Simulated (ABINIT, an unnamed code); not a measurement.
# Quasiparticle gap of SnS2 (P-3m1) in ABINIT, part 2 of 3

Wanted: ground state, empty states, screening and self-energy for SnS2 (P-3m1).

ABINIT 10.8.3; PBE and many-body steps on it, plane waves. Known limits of the many-body steps: not at the basis limit; no spin-orbit coupling; coarse k mesh.

So far. Step 2 (Ground state): The gap is indirect, with the least direct gap 0.44 eV higher.

**3. Bands along the symmetry lines**

Level of this step: DFT, PBE, plane waves, norm-conserving pseudopotentials (ABINIT).

The cheap functional maps the bands first; the places of the edges decide which points the dearer methods must see.

run.abi reads:

```
acell 3*1.0 Angstrom
rprim 
  3.645599877581 0.000000028408 0.000000000000
  -1.822799963392 3.157182091815 0.000000000000
  0.000000000000 0.000000000000 5.893400000000
ntypat 2
znucl 50 16
natom 3
typat 1 2 2
xred 
  -0.000000000000 0.000000000000 0.000000000000
  0.333333333333 0.666666666667 0.252241545298
  0.666666666667 0.333333333333 0.747758454702
pp_dirpath "pseudos"
pseudos "Sn.upf, S.upf"
ecut 38
iscf -2
irdden 1
kptopt 0
nkpt 75
kpt 
  0.00000000 0.00000000 0.00000000
  0.06250000 -0.00000000 0.00000000
  0.12500000 -0.00000001 0.00000000
  0.18750000 -0.00000001 0.00000000
  0.25000001 -0.00000001 0.00000000
  0.31250001 -0.00000001 0.00000000
  0.37500001 -0.00000002 0.00000000
  0.43750001 -0.00000002 0.00000000
  0.50000001 -0.00000002 0.00000000
  0.47916668 0.04166665 0.00000000
  0.45833334 0.08333331 0.00000000
  0.43750001 0.12499998 0.00000000
  0.41666667 0.16666665 0.00000000
  0.39583334 0.20833331 0.00000000
  0.37500001 0.24999998 0.00000000
  0.35416667 0.29166664 0.00000000
  0.33333334 0.33333331 0.00000000
  0.29166667 0.29166665 0.00000000
  0.25000000 0.24999998 0.00000000
  0.20833334 0.20833332 0.00000000
  0.16666667 0.16666665 0.00000000
  0.12500000 0.12499999 0.00000000
  0.08333334 0.08333333 0.00000000
  0.04166667 0.04166666 0.00000000
  0.00000000 0.00000000 0.00000000
  0.00000000 0.00000000 0.06250000
  0.00000000 0.00000000 0.12500000
  0.00000000 0.00000000 0.18750000
  0.00000000 0.00000000 0.25000000
  0.00000000 0.00000000 0.31250000
  0.00000000 0.00000000 0.37500000
  0.00000000 0.00000000 0.43750000
  0.00000000 0.00000000 0.50000000
  0.06250000 -0.00000000 0.50000000
  0.12500000 -0.00000001 0.50000000
  0.18750000 -0.00000001 0.50000000
  0.25000001 -0.00000001 0.50000000
  0.31250001 -0.00000001 0.50000000
  0.37500001 -0.00000002 0.50000000
  0.43750001 -0.00000002 0.50000000
  0.50000001 -0.00000002 0.50000000
  0.47916668 0.04166665 0.50000000
  0.45833334 0.08333331 0.50000000
  0.43750001 0.12499998 0.50000000
  0.41666667 0.16666665 0.50000000
  0.39583334 0.20833331 0.50000000
  0.37500001 0.24999998 0.50000000
  0.35416667 0.29166664 0.50000000
  0.33333334 0.33333331 0.50000000
  0.29166667 0.29166665 0.50000000
  0.25000000 0.24999998 0.50000000
  0.20833334 0.20833332 0.50000000
  0.16666667 0.16666665 0.50000000
  0.12500000 0.12499999 0.50000000
  0.08333334 0.08333333 0.50000000
  0.04166667 0.04166666 0.50000000
  0.00000000 0.00000000 0.50000000
  0.50000001 -0.00000002 0.50000000
  0.50000001 -0.00000002 0.43750000
  0.50000001 -0.00000002 0.37500000
  0.50000001 -0.00000002 0.31250000
  0.50000001 -0.00000002 0.25000000
  0.50000001 -0.00000002 0.18750000
  0.50000001 -0.00000002 0.12500000
  0.50000001 -0.00000002 0.06250000
  0.50000001 -0.00000002 0.00000000
  0.33333334 0.33333331 0.50000000
  0.33333334 0.33333331 0.43750000
  0.33333334 0.33333331 0.37500000
  0.33333334 0.33333331 0.31250000
  0.33333334 0.33333331 0.25000000
  0.33333334 0.33333331 0.18750000
  0.33333334 0.33333331 0.12500000
  0.33333334 0.33333331 0.06250000
  0.33333334 0.33333331 0.00000000
istwfk *1
nband 24
nbdbuf 2
tolwfr 1e-08
nstep 40
prtwf 0
prtvol 0
indata_prefix "in"
outdata_prefix "out"
tmpdata_prefix "tmp"
```

Run with:

```console
$ OMP_NUM_THREADS=1 mpirun -n 8 abinit run.abi > log
```

Numbers of over 12 decimals in the logs are rounded to 6 here.

Log:

```text
.Version 10.8.3 of ABINIT. v10.8.2 released Aug 2026.

 Symmetries : space group P-3 m 1 (#164); Bravais hP (primitive hexag.)
[... echo of the input left out ...]
== DATASET  1 ==================================================================
-   mpi_nproc: 8, omp_nthreads: 1 (-1 if OMP is not activated)

--- !DatasetInfo
iteration_state: {dtset: 1, }
dimensions: {natom: 3, nkpt: 75, mband: 24, nsppol: 1, nspinor: 1, nspden: 1, mpw: 5185, }
cutoff_energies: {ecut:  38.0, pawecutdg:  -1.0, }
electrons: {nelect:   3.40000000E+01, charge:   0.00000000E+00, occopt:   1.00000000E+00, tsmear:   1.00000000E-02, }

 Real(R)+Recip(G) space primitive vectors, cartesian coordinates (Bohr,Bohr^-1):
 R(1)=  6.8891853  0.0000001  0.0000000  G(1)=  0.1451550  0.0838053  0.0000000
 R(2)= -3.4445927  5.9662095  0.0000000  G(2)= -0.0000000  0.1676106  0.0000000
 R(3)=  0.0000000  0.0000000 11.1369120  G(3)=  0.0000000  0.0000000  0.0897915
 Unit cell volume ucvol=  4.5775295E+02 bohr^3
 Angles (23,13,12)=  9.00000000E+01  9.00000000E+01  1.20000000E+02 degrees

 getcut: wavevector=  0.0000  0.0000  0.0000  ngfft=  40  40  64
         ecut(hartree)=     38.000   => boxcut(ratio)=   2.07090

--- Pseudopotential description ------------------------------------------------
- Sn Generated using ONCVPSP code by D. R. Hamann
- 50.00000  22.00000  171031                  znucl, zion, pspdat
12 -101130 2 -1 1628                          pspcod,pspxc,lmax,lloc,mmax
     nproj     2     2     2
  pspatm : epsatm=   27.31087254
         --- l  ekb(1:nproj) -->
             0    9.701792   -0.671203
             1    4.046855   -0.266328
             2   -2.346641   -0.600143
 pspatm: atomic psp has been read  and splines computed

- S Generated using ONCVPSP code by D. R. Hamann
- 16.00000   6.00000  220131                  znucl, zion, pspdat
12 -101130 2 -1 1148                          pspcod,pspxc,lmax,lloc,mmax
     nproj     2     2     2
  pspatm : epsatm=    9.04179067
         --- l  ekb(1:nproj) -->
[...]
pspatm: atomic psp has been read  and splines computed

--------------------------------------------------------------------------------

================================================================================
 prteigrs : about to open file out_EIG
 Non-SCF case, kpt    1 (  0.00000  0.00000  0.00000), residuals and eigenvalues=
  4.79E-09  2.70E-09  4.62E-09  2.79E-09  2.86E-09  3.48E-09  5.72E-09  3.57E-09
  4.23E-09  4.14E-09  3.80E-09  5.56E-09  2.27E-09  3.27E-09  2.52E-09  8.22E-09
  8.79E-09  5.65E-09  2.84E-09  1.88E-09  5.21E-09  9.91E-09  3.29E-08  3.23E-07
 -4.5655E+00 -2.9401E+00 -2.9401E+00 -2.9398E+00 -5.9583E-01 -5.9583E-01
 -5.9423E-01 -5.9325E-01 -5.9325E-01 -3.3108E-01 -2.5664E-01 -3.4532E-02
  1.5320E-01  1.5320E-01  1.6252E-01  1.6252E-01  1.7442E-01  2.4517E-01
[...]
Non-SCF case, kpt    2 (  0.06250 -0.00000  0.00000), residuals and eigenvalues=
[...]
Non-SCF case, kpt    3 (  0.12500 -0.00000  0.00000), residuals and eigenvalues=
[...]
Non-SCF case, kpt   74 (  0.33333  0.33333  0.06250), residuals and eigenvalues=
[...]
Non-SCF case, kpt   75 (  0.33333  0.33333  0.00000), residuals and eigenvalues=
[...]
4.5675E-02  4.5675E-02  5.7959E-02  1.2217E-01  1.2217E-01  2.4648E-01
  4.2709E-01  4.2709E-01  4.5783E-01  4.6667E-01  5.0571E-01  5.0571E-01

--- !ResultsGS
iteration_state: {dtset: 1, }
comment   : Summary of ground state results
lattice_vectors:
- [  6.8891853,   0.0000001,   0.0000000, ]
- [ -3.4445927,   5.9662095,   0.0000000, ]
- [  0.0000000,   0.0000000,  11.1369120, ]
lattice_lengths: [   6.88919,    6.88919,   11.13691, ]
lattice_angles: [ 90.000,  90.000, 120.000, ] # degrees, (23, 13, 12)
lattice_volume:   4.5775295E+02
convergence: {deltae:  0.000E+00, res2:  0.000E+00, residm:  9.996E-09, diffor:  0.000E+00, }
etotal    :  -2.43609114E+02
entropy   :   0.00000000E+00
fermie    :   1.74424017E-01
cartesian_stress_tensor: null
pressure_GPa: null
xred      :
- [  0.0000E+00,   0.0000E+00,   0.0000E+00, Sn]
- [  3.3333E-01,   6.6667E-01,   2.5224E-01,  S]
- [  6.6667E-01,   3.3333E-01,   7.4776E-01,  S]
cartesian_forces: null
force_length_stats: {min: null, max: null, mean: null, }

 Integrated electronic density in atomic spheres:
 ------------------------------------------------
 Atom  Sphere_radius  Integrated_density
[...]
================================================================================

 ----iterations are completed or convergence reached----

 Mean square residual over all n,k,spin=   50.344E-10; max=  99.959E-10
 reduced coordinates (array xred) for    3 atoms
[...]
0.333333333333      0.666666666667      0.252241545298
       0.666666666667      0.333333333333      0.747758454702

 cartesian coordinates (angstrom) at end:
    1      0.000000     0.000000     0.000000
    2     -1.6401e-08     2.104788     1.486560
    3      1.822800     1.052394     4.406840
 length scales=  1.889726125908  1.889726125908  1.889726125908 bohr
              =  1.000000000000  1.000000000000  1.000000000000 angstroms
 prteigrs : about to open file out_EIG
 Eigenvalues (hartree) for nkpt=  75  k points:
 kpt#   1, nband= 24, wtk=  1.00000, kpt=  0.0000  0.0000  0.0000 (reduced coord)
[...]
kpt#   2, nband= 24, wtk=  1.00000, kpt=  0.0625  0.0000  0.0000 (reduced coord)
[...]
kpt#   3, nband= 24, wtk=  1.00000, kpt=  0.1250 -0.0000  0.0000 (reduced coord)
[...]
kpt#  74, nband= 24, wtk=  1.00000, kpt=  0.3333  0.3333  0.0625 (reduced coord)
[...]
kpt#  75, nband= 24, wtk=  1.00000, kpt=  0.3333  0.3333  0.0000 (reduced coord)
[...]
-0.59226   -0.24074   -0.24074   -0.08687    0.04567    0.04567    0.05796    0.12217
   0.12217    0.24648    0.42709    0.42709    0.45783    0.46667    0.50571    0.50571

== END DATASET(S) ==============================================================
================================================================================

 -outvars: echo values of variables after computation  --------
            nband          24
             nkpt          75
          spgroup         164
 [... the other variables as echoed above ...]

 Calculation completed.
```

This step gave:

- gap: 1.377 eV
- k of the valence top: 0.0833, 0.0833, 0
- k of the conduction bottom: 0.5, 0, 0.3125
- least direct gap: 1.892 eV

The gap is 1.377 eV, −0.071 eV from the run before at this level.

The electronic bands at the labelled points (eV, zero at the top of the highest filled band):

```tsv
point	band 14	band 15	band 16	band 17	band 18	band 19	band 20	band 21
Γ	-0.60	-0.35	-0.35	-0.03	1.90	3.69	5.44	5.44
halfway	-2.17	-1.81	-0.21	-0.14	2.58	4.66	6.12	6.24
M	-2.77	-2.50	-1.08	-0.29	1.70	4.45	5.88	6.04
halfway	-3.13	-2.72	-1.19	-1.13	2.04	5.76	6.09	6.69
K	-3.53	-3.20	-1.45	-1.45	1.93	6.85	6.85	7.68
halfway	-3.25	-1.27	-1.16	-0.17	2.72	5.68	5.73	6.39
Γ	-0.60	-0.35	-0.35	-0.03	1.90	3.69	5.44	5.44
halfway	-0.66	-0.66	-0.27	-0.27	2.61	3.73	5.31	5.31
A	-0.70	-0.70	-0.21	-0.21	3.10	3.76	5.18	5.18
halfway	-1.66	-1.63	-1.33	-0.40	2.31	5.14	6.25	6.37
L	-2.33	-1.83	-0.75	-0.66	1.43	4.65	5.47	6.34
halfway	-3.39	-2.59	-0.58	-0.41	2.30	5.10	5.83	6.25
H	-4.06	-3.58	-0.37	-0.37	2.97	5.26	5.26	6.99
halfway	-2.58	-1.76	-0.87	-0.76	2.71	5.34	6.32	6.32
A	-0.70	-0.70	-0.21	-0.21	3.10	3.76	5.18	5.18
jump to L	-2.33	-1.83	-0.75	-0.66	1.43	4.65	5.47	6.34
halfway	-2.42	-2.38	-0.75	-0.47	1.42	4.56	6.19	6.42
M	-2.77	-2.50	-1.08	-0.29	1.70	4.45	5.88	6.04
jump to H	-4.06	-3.58	-0.37	-0.37	2.97	5.26	5.26	6.99
halfway	-3.83	-3.40	-0.90	-0.90	2.42	5.99	5.99	7.36
K	-3.53	-3.20	-1.45	-1.45	1.93	6.85	6.85	7.68
```

**4. Empty states on the mesh, 3×3×2 mesh, 460 bands**

The sums over transitions need many empty states on a uniform mesh; this step solves for them.

run.abi reads:

```
acell 3*1.0 Angstrom
rprim 
  3.645599877581 0.000000028408 0.000000000000
  -1.822799963392 3.157182091815 0.000000000000
  0.000000000000 0.000000000000 5.893400000000
ntypat 2
znucl 50 16
natom 3
typat 1 2 2
xred 
  -0.000000000000 0.000000000000 0.000000000000
  0.333333333333 0.666666666667 0.252241545298
  0.666666666667 0.333333333333 0.747758454702
pp_dirpath "pseudos"
pseudos "Sn.upf, S.upf"
ecut 38
ngkpt 3 3 2
nshiftk 1
shiftk 0 0 0
kptopt 1
chksymbreak 0
irdden 1
istwfk *1
nband 460
prtvol 0
optdriver 6
gwr_task "HDIAGO"
paral_kgb 0
occopt 1
indata_prefix "in"
outdata_prefix "out"
tmpdata_prefix "tmp"
```

Log:

```text
[banner, memory and clock lines left out]
.Version 10.8.3 of ABINIT. v10.8.2 released Aug 2026.

 Symmetries : space group P-3 m 1 (#164); Bravais hP (primitive hexag.)
[... echo of the input left out ...]
== DATASET  1 ==================================================================
-   mpi_nproc: 8, omp_nthreads: 1 (-1 if OMP is not activated)

--- !DatasetInfo
iteration_state: {dtset: 1, }
dimensions: {natom: 3, nkpt: 6, mband: 460, nsppol: 1, nspinor: 1, nspden: 1, mpw: 5179, }
cutoff_energies: {ecut:  38.0, pawecutdg:  -1.0, }
electrons: {nelect:   3.40000000E+01, charge:   0.00000000E+00, occopt:   1.00000000E+00, tsmear:   1.00000000E-02, }

.Using double precision arithmetic; gwpc =  8

- Reading GS density from: in_DEN

--- Pseudopotential description ------------------------------------------------
- Sn Generated using ONCVPSP code by D. R. Hamann
- 50.00000  22.00000  171031                  znucl, zion, pspdat
12 -101130 2 -1 1628                          pspcod,pspxc,lmax,lloc,mmax
     nproj     2     2     2
  pspatm : epsatm=   27.31087254
         --- l  ekb(1:nproj) -->
             0    9.701792   -0.671203
             1    4.046855   -0.266328
             2   -2.346641   -0.600143
 pspatm: atomic psp has been read  and splines computed

- S Generated using ONCVPSP code by D. R. Hamann
- 16.00000   6.00000  220131                  znucl, zion, pspdat
12 -101130 2 -1 1148                          pspcod,pspxc,lmax,lloc,mmax
     nproj     2     2     2
  pspatm : epsatm=    9.04179067
         --- l  ekb(1:nproj) -->
             0    6.774234    0.542270
             1    3.022426    0.737017
             2   -5.033160   -1.531047
 pspatm: atomic psp has been read  and splines computed

   1.54341143E+03                                ecore*ucvol(ha*bohr**3)

 Total charge density [el/Bohr^3]
)     Maximum=    3.3217E+00  at reduced coord.    0.9500    0.9000    0.9844
)     Minimum=    1.3322E-03  at reduced coord.    0.0000    0.0000    0.5000
   Integrated=    3.4000E+01

 === KS gaps after direct diagonalization ===
 Indirect band gap semiconductor
 Fundamental gap:     1.876 (eV)
   VBM:     4.746 (eV) at k: [ 0.0000E+00,  0.0000E+00,  0.0000E+00]
   CBM:     6.622 (eV) at k: [ 3.3333E-01,  0.0000E+00,  5.0000E-01]
 Direct gap:         1.925 (eV) at k: [ 0.0000E+00,  0.0000E+00,  0.0000E+00]

== END DATASET(S) ==============================================================

 -outvars: echo values of variables after computation  --------
           etotal      0.0000000000E+00
            nband         460
             nkpt           6
          spgroup         164
 [... the other variables as echoed above ...]

 Calculation completed.
```

Numbers from this step:

```yaml
gap: 1.876 eV
k_of_the_valence_top: 0, 0, 0
k_of_the_conduction_bottom: 0.3333, 0, 0.5
least_direct_gap: 1.925 eV
k_points_computed: 6
lowest_point_of_the_top_converged_band_above_the_valence_top: 187.8939 eV
```

On this mesh the gap is 1.876 eV. The earlier step found 1.448 eV, so this mesh misses an edge.

**5. Screening, 3×3×2 mesh, 452 bands, screening to 272.1 eV**

The RPA dielectric matrix is built and inverted for each q.

This step: RPA screening on PBE, plane waves, norm-conserving pseudopotentials.

Edit run.abi of step 4 so:

```diff
@@ -21,10 +21,11 @@
 chksymbreak 0
-irdden 1
 istwfk *1
-nband 460
-prtvol 0
-optdriver 6
-gwr_task "HDIAGO"
-paral_kgb 0
 occopt 1
+irdwfk 1
+optdriver 3
+nband 452
+ecuteps 10
+inclvkb 2
+awtr 1
+symchi 1
 indata_prefix "in"
```

Log:

```text
.Version 10.8.3 of ABINIT. v10.8.2 released Aug 2026.

 Symmetries : space group P-3 m 1 (#164); Bravais hP (primitive hexag.)
[... echo of the input left out ...]
== DATASET  1 ==================================================================
-   mpi_nproc: 8, omp_nthreads: 1 (-1 if OMP is not activated)

--- !DatasetInfo
iteration_state: {dtset: 1, }
dimensions: {natom: 3, nkpt: 6, mband: 452, nsppol: 1, nspinor: 1, nspden: 1, mpw: 5179, }
cutoff_energies: {ecut:  38.0, pawecutdg:  -1.0, }
electrons: {nelect:   3.40000000E+01, charge:   0.00000000E+00, occopt:   1.00000000E+00, tsmear:   1.00000000E-02, }

 SCREENING: Calculation of the susceptibility and dielectric matrices

 Based on a program developped by R.W. Godby, V. Olevano, G. Onida, and L. Reining.
 Incorporated in ABINIT by V. Olevano, G.-M. Rignanese, and M. Torrent.
.Using double precision arithmetic ; gwpc =  8

[... cell and pseudopotentials left out ...]
--------------------------------------------------------------------------------

 ==== K-mesh for the wavefunctions ====
 Number of points in the irreducible wedge :     6
[... list of points left out ...]
 Together with 12 symmetry operations and time-reversal symmetry
 yields    18 points in the full Brillouin Zone.

 ==== Q-mesh for the screening function ====
 Number of points in the irreducible wedge :     6
[... list of points left out ...]
 Together with 12 symmetry operations and time-reversal symmetry
 yields    18 points in the full Brillouin Zone.

 setmesh: FFT mesh size selected  =    25x   25x   48
          total number of points  =        30000

 vcoul_init : cutoff-mode = AUXILIARY_FUNCTION
 q-points for optical limit:   1
     1)      0.000010    0.000020    0.000030

- screening: taking advantage of time-reversal symmetry
- Maximum band index for partially occupied states nbvw = 17
- Remaining bands to be divided among processors   nbcw = 435
- Number of bands treated by each node ~54

 Number of electrons calculated from density =   34.0000; Expected =   34.0000
 average of density, n =  0.074276
 r_s =    1.4758
 omega_plasma =   26.2893 [eV]

 calculating chi0 at frequencies [eV] :
  1    0.000000E+00    0.000000E+00
  2    0.000000E+00    2.628933E+01

--------------------------------------------------------------------------------
  q-point number  1        q = ( 0.000000, 0.000000, 0.000000) [r.l.u.]
--------------------------------------------------------------------------------
[... chi0 elements left out ...]
 For q-point:  0.000010 0.000020 0.000030
  dielectric constant =  11.3909
  dielectric constant without local fields =  13.2644

  Average fulfillment of the sum rule on Im[epsilon] for q-point    1 :     90.57  [%]
[... wings left out ...]
  q-point number  2        q = ( 0.333333, 0.000000, 0.000000) [r.l.u.]
--------------------------------------------------------------------------------
[... chi0 elements left out ...]
  Average fulfillment of the sum rule on Im[epsilon] for q-point    2 :     92.38  [%]

 [... 4 further q-points ...]
```

Numbers from this step:

- ε∞ with local fields, on this mesh, along the program's q direction: 11.39
- the same without local fields: 13.26
- plasma frequency: 26.29 eV
- plane waves in the screening matrix: 687

Local fields lower ε∞ by 14 %. On a Γ-centred mesh this coarse the value itself is usually too large, while a short band sum pulls it down.

(Part 2 of 3 ends here.)

[Paths, hosts, dates, memory and timing lines, banners, echoed tables and standing remarks are left out of the program output.]

[Logs are printed without paths, hosts, clocks, repeated set-up lines and the standing remarks that a program may print on its own settings, such as how far it seeks lower states.]

[Runs of the session that timed out or met a known fault of the program may be left out.]

[Hosts, paths, dates, database ids (printed as entryN), source tags and the programs' standing remarks are cut or masked in the printed files.]

[G0W0 gaps are taken among the corrected bands and points alone; a level outside them can change the order at an edge.]

[Where the unnamed code stands beside ABINIT at settings called matched, ABINIT's density can come from a denser mesh and the files from another edition; pairs whose starting gaps differed by over 0.03 eV were left out, so agreement reads better than it is.]
